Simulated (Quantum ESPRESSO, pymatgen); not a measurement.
# BaZrO3: relaxed cells against the measured structure, part 2 of 2

The experiment: a structure determination of BaZrO3 (Journal of Solid State Chemistry 175 170 2003; from the Crystallography Open Database) gives coordinates of symmetry Pm-3m and, in the standard setting, a = 4.1913 Å; the temperature isn't stated. No second independent entry passed a screen for date, conditions and known doubts. An edge of 4.192 Å at 300 K is reported in arxiv:cond-mat/0602127. The calculations give a static lattice, without the thermal and zero-point expansion that the measured cell holds, so a cell somewhat smaller than measured can be the better one. How near does each level of theory come, and at what cost?

Plane-wave DFT relaxations.

So far, conv a (Å): step 2 (PBE, the base run (Quantum ESPRESSO, GBRV 1.5 ultrasoft)) 4.23; step 3 (PBEsol) 4.19; step 4 (LDA) 4.15.

## Step 6: rVV10

Level of this step: DFT, rVV10, plane waves, GBRV 1.5 ultrasoft potentials, scalar-relativistic, no spin, cell and ions relaxed at zero pressure, no thermal or zero-point expansion (Quantum ESPRESSO).

rVV10 joins a stiff exchange to a nonlocal correlation term; it runs on the PBE potentials.

Input file pw.in:

```
&control
  calculation = 'vc-relax'
  pseudo_dir = './'
  outdir = './tmp'
  disk_io = 'none'
  tstress = .true.
  tprnfor = .true.
  forc_conv_thr = 3.89e-04
  etot_conv_thr = 1.0e-4
  nstep = 60
/
&system
  ibrav = 0
  nat = 5
  ntyp = 3
  ecutwfc = 40
  ecutrho = 240
  occupations = 'smearing'
  smearing = 'fd'
  degauss = 0.00367
  input_dft = 'rvv10'
/
&electrons
  conv_thr = 2.5e-08
  mixing_beta = 0.4
  electron_maxstep = 120
/
&ions
/
&cell
  press_conv_thr = 0.15
/
ATOMIC_SPECIES
  Ba 137.327 ba_pbe_v1.uspp.F.UPF
  Zr 91.224 zr_pbe_v1.uspp.F.UPF
  O 15.999 o_pbe_v1.2.uspp.F.UPF
CELL_PARAMETERS angstrom
  4.19134000 0.00000000 0.00000000
  0.00000000 4.19134000 0.00000000
  0.00000000 0.00000000 4.19134000
ATOMIC_POSITIONS crystal
  Ba 0.00000000 0.00000000 0.00000000
  Zr 0.50000000 0.50000000 0.50000000
  O 0.00000000 0.50000000 0.50000000
  O 0.50000000 0.00000000 0.50000000
  O 0.50000000 0.50000000 0.00000000
K_POINTS automatic
  6 6 6 0 0 0
```

The run is started by

```bash
$ OMP_NUM_THREADS=1 mpirun -n 8 pw.x -nk 8 -in pw.in > pw.x.log
```

What it wrote:

```text
[banner, memory and clock lines left out]
Program PWSCF v.7.5 starts

          URL

     IMPORTANT: XC functional enforced from input :
     Exchange-correlation= RVV10
                           (   1   4  13   4  26   0   0)
     Any further DFT definition will be discarded
     Please, verify this is what you really want

     Message from routine setup:
     using ibrav=0 with symmetry is DISCOURAGED, use correct ibrav instead

     G-vector sticks info
[...]
Computing stress (Cartesian axis) and pressure

     negative rho (up, down):  1.539E-01 0.000E+00
          total   stress  (Ry/bohr**3)                   (kbar)     P=        0.58
[...]
0.00000000   0.00000395   0.00000000            0.00        0.58        0.00
   0.00000000   0.00000000   0.00000395            0.00        0.00        0.58

     Message from routine punch:
     Nothing written, as per user request (disk_io='none')

     [... timings left out ...]
[key lines of the parts left out:]
!    total energy              =    -267.51796917 Ry
the Fermi energy is    10.9853 ev
convergence has been achieved in  12 iterations
```

Elapsed: 52 s, on 8 MPI ranks of AMD EPYC 7R13 (Zen 3), shared host; peak memory 1 GiB; 6.9 min of CPU time.

Conventional cell: a = 4.2403 Å (+1.17 %); volume 15.249 Å³ an atom.

rVV10: volume error +3.6 %, against +2.9 % for PBE; the edges move by 0.23 % at most.

## Step 7: rev-vdW-DF2

rev-vdW-DF2 pairs the second vdW-DF kernel with a softer exchange; it runs on the PBE potentials.

pw.in, as its differences from that of step 6:

```diff
@@ -20,3 +20,3 @@
   degauss = 0.00367
-  input_dft = 'rvv10'
+  input_dft = 'vdw-df2-b86r'
 /
```

What it wrote:

```text
[banner, memory and clock lines left out]
Program PWSCF v.7.5 starts

          URL

     IMPORTANT: XC functional enforced from input :
     Exchange-correlation= VDW-DF2-B86R
                           (   1   4  26   0   2   0   0)
     Any further DFT definition will be discarded
     Please, verify this is what you really want

     Message from routine setup:
     using ibrav=0 with symmetry is DISCOURAGED, use correct ibrav instead

[...]
[... timings left out ...]
Note: The following floating-point exceptions are signalling: IEEE_UNDERFLOW_FLAG IEEE_DENORMAL
Note: The following floating-point exceptions are signalling: IEEE_UNDERFLOW_FLAG IEEE_DENORMAL
Note: The following floating-point exceptions are signalling: IEEE_UNDERFLOW_FLAG IEEE_DENORMAL
[...]
Note: The following floating-point exceptions are signalling: IEEE_UNDERFLOW_FLAG IEEE_DENORMAL
Note: The following floating-point exceptions are signalling: IEEE_UNDERFLOW_FLAG IEEE_DENORMAL
[key lines of the parts left out:]
!    total energy              =    -267.33718817 Ry
the Fermi energy is    11.3082 ev
convergence has been achieved in  11 iterations
```

Wall time 57 s (8 MPI ranks); peak memory 1 GiB.

Conventional cell: a = 4.2105 Å (+0.46 %); volume 14.929 Å³ an atom.

rev-vdW-DF2: volume error +1.4 %, against +2.9 % for PBE; the edges move by 0.48 % at most.

## Step 8: PBE (QE, PseudoDojo)

Quantum ESPRESSO runs PBE again with another set of potentials, PseudoDojo 0.4.1 norm-conserving, and a cutoff of 1143 eV that wasn't tested.

pw.in, as its differences from that of step 7:

```diff
@@ -15,4 +15,4 @@
   ntyp = 3
-  ecutwfc = 40
-  ecutrho = 240
+  ecutwfc = 84
+  ecutrho = 336
   occupations = 'smearing'
@@ -20,3 +20,2 @@
   degauss = 0.00367
-  input_dft = 'vdw-df2-b86r'
 /
@@ -33,5 +32,5 @@
 ATOMIC_SPECIES
-  Ba 137.327 ba_pbe_v1.uspp.F.UPF
-  Zr 91.224 zr_pbe_v1.uspp.F.UPF
-  O 15.999 o_pbe_v1.2.uspp.F.UPF
+  Ba 137.327 Ba.upf
+  Zr 91.224 Zr.upf
+  O 15.999 O.upf
 CELL_PARAMETERS angstrom
```

What it wrote:

```text
[banner, memory and clock lines left out]
Program PWSCF v.7.5 starts

          URL

     Message from routine setup:
     using ibrav=0 with symmetry is DISCOURAGED, use correct ibrav instead

     G-vector sticks info

     bravais-lattice index     =            0
     lattice parameter (alat)  =       7.9205  a.u.
     unit-cell volume          =     496.8843 (a.u.)^3
     number of atoms/cell      =            5
[...]
Total force =     0.000000     Total SCF correction =     0.000000

     Computing stress (Cartesian axis) and pressure

          total   stress  (Ry/bohr**3)                   (kbar)     P=        0.18
[...]
0.00000000   0.00000121   0.00000000            0.00        0.18        0.00
   0.00000000   0.00000000   0.00000121            0.00        0.00        0.18

     Message from routine punch:
     Nothing written, as per user request (disk_io='none')

     [... timings left out ...]
[key lines of the parts left out:]
!    total energy              =    -257.37250459 Ry
the Fermi energy is    11.1530 ev
convergence has been achieved in  14 iterations
```

Wall time 60 s (8 MPI ranks); peak memory 0.78 GiB; 8 min of CPU time.

Conventional cell: a = 4.2282 Å (+0.88 %); volume 15.118 Å³ an atom.

PBE (QE, PseudoDojo): volume error +2.7 %, against +2.9 % for PBE; the edges move by 0.06 % at most.

## Step 9: PBE-D3(BJ)

Semilocal functionals miss long-range dispersion, so an attractive term is added, which should shrink the cell.

pw.in, as its differences from that of step 8:

```diff
@@ -15,4 +15,4 @@
   ntyp = 3
-  ecutwfc = 84
-  ecutrho = 336
+  ecutwfc = 40
+  ecutrho = 240
   occupations = 'smearing'
@@ -20,2 +20,5 @@
   degauss = 0.00367
+  vdw_corr = 'dft-d3'
+  dftd3_version = 4
+  dftd3_threebody = .false.
 /
@@ -32,5 +35,5 @@
 ATOMIC_SPECIES
-  Ba 137.327 Ba.upf
-  Zr 91.224 Zr.upf
-  O 15.999 O.upf
+  Ba 137.327 ba_pbe_v1.uspp.F.UPF
+  Zr 91.224 zr_pbe_v1.uspp.F.UPF
+  O 15.999 o_pbe_v1.2.uspp.F.UPF
 CELL_PARAMETERS angstrom
```

What it wrote:

```text
[banner, memory and clock lines left out]
Program PWSCF v.7.5 starts

          URL

     Message from routine setup:
     using ibrav=0 with symmetry is DISCOURAGED, use correct ibrav instead

     G-vector sticks info

     bravais-lattice index     =            0
     lattice parameter (alat)  =       7.9205  a.u.
     unit-cell volume          =     496.8843 (a.u.)^3
     number of atoms/cell      =            5
[...]
[... timings left out ...]
Note: The following floating-point exceptions are signalling: IEEE_UNDERFLOW_FLAG IEEE_DENORMAL
Note: The following floating-point exceptions are signalling: IEEE_UNDERFLOW_FLAG IEEE_DENORMAL
Note: The following floating-point exceptions are signalling: IEEE_UNDERFLOW_FLAG IEEE_DENORMAL
[...]
Note: The following floating-point exceptions are signalling: IEEE_UNDERFLOW_FLAG IEEE_DENORMAL
Note: The following floating-point exceptions are signalling: IEEE_UNDERFLOW_FLAG IEEE_DENORMAL
[key lines of the parts left out:]
!    total energy              =    -267.18913653 Ry
the Fermi energy is    11.4816 ev
convergence has been achieved in  12 iterations
```

Elapsed: 29 s, on 8 MPI ranks; peak memory 0.91 GiB; 3.8 min of CPU time.

Conventional cell: a = 4.2070 Å (+0.37 %); volume 14.892 Å³ an atom.

PBE-D3(BJ): volume error +1.1 %, against +2.9 % for PBE; the edges move by 0.56 % at most.

## Step 10: Side by side

| run | Δa (%) | ΔV (%) | wall time |
| --- | --- | --- | --- |
| PBE | +0.94 | +2.9 | 29 s |
| PBEsol | -0.15 | -0.4 | 24 s |
| LDA | -0.90 | -2.7 | 24 s |
| rVV10 | +1.17 | +3.6 | 52 s |
| rev-vdW-DF2 | +0.46 | +1.4 | 57 s |
| PBE (QE, PseudoDojo) | +0.88 | +2.7 | 60 s |
| PBE-D3(BJ) | +0.37 | +1.1 | 29 s |

Quantum ESPRESSO times are on 8 MPI ranks of AMD EPYC 7R13 (Zen 3), shared host.

## Step 11: Outcome

| Quantity | Value |
| --- | --- |
| measured volume | 14.726 Å³ an atom |
| range over the levels shown, base settings | -2.7 to +3.6 % |
| a, PBEsol | 4.1851 Å (measured 4.1913 Å) |

**Reading.** Among the levels shown here at base settings, second runs of a level in another program or with other potentials apart, nearest the measured volume is PBEsol (-0.4 %) and furthest rVV10 (+3.6 %). Thermal and zero-point motion add to the measured volume, from a few tenths of a percent in stiff or open networks to a few percent in soft salts, soft metals and crystals of the lightest elements, and a static lattice lacks it, so the fair target lies somewhat below the measured value, by an amount that wasn't calculated. The order among levels that lie close together is therefore not settled, and convergence was looked at for the base level at most. LDA and PBE bracket the measured volume, as they mostly do. Dispersion changes the volume by -1.7 points in PBE-D3(BJ). PBE (QE, PseudoDojo) lands -0.2 points from the PBE run with GBRV potentials; its own cutoff and mesh weren't tested. Among the Quantum ESPRESSO levels shown, wall times run from 24 s (PBEsol) to 57 s (rev-vdW-DF2); they depend on the number of relaxation steps and on a shared host as well as on the functional. The series held 8 more runs that this account leaves out, of which 2 used unsound settings on purpose. A further level at base settings is among them, so «nearest», «furthest» and the ranges hold for the levels shown alone.

[Logs are printed without paths, hosts, clocks, repeated set-up lines and the standing remarks that a program may print on its own settings, such as how far it seeks lower states.]

[Hosts, paths, dates, database ids (printed as entryN), source tags and the programs' standing remarks are cut or masked in the printed files.]

[Quantum ESPRESSO's closing line is left out.]
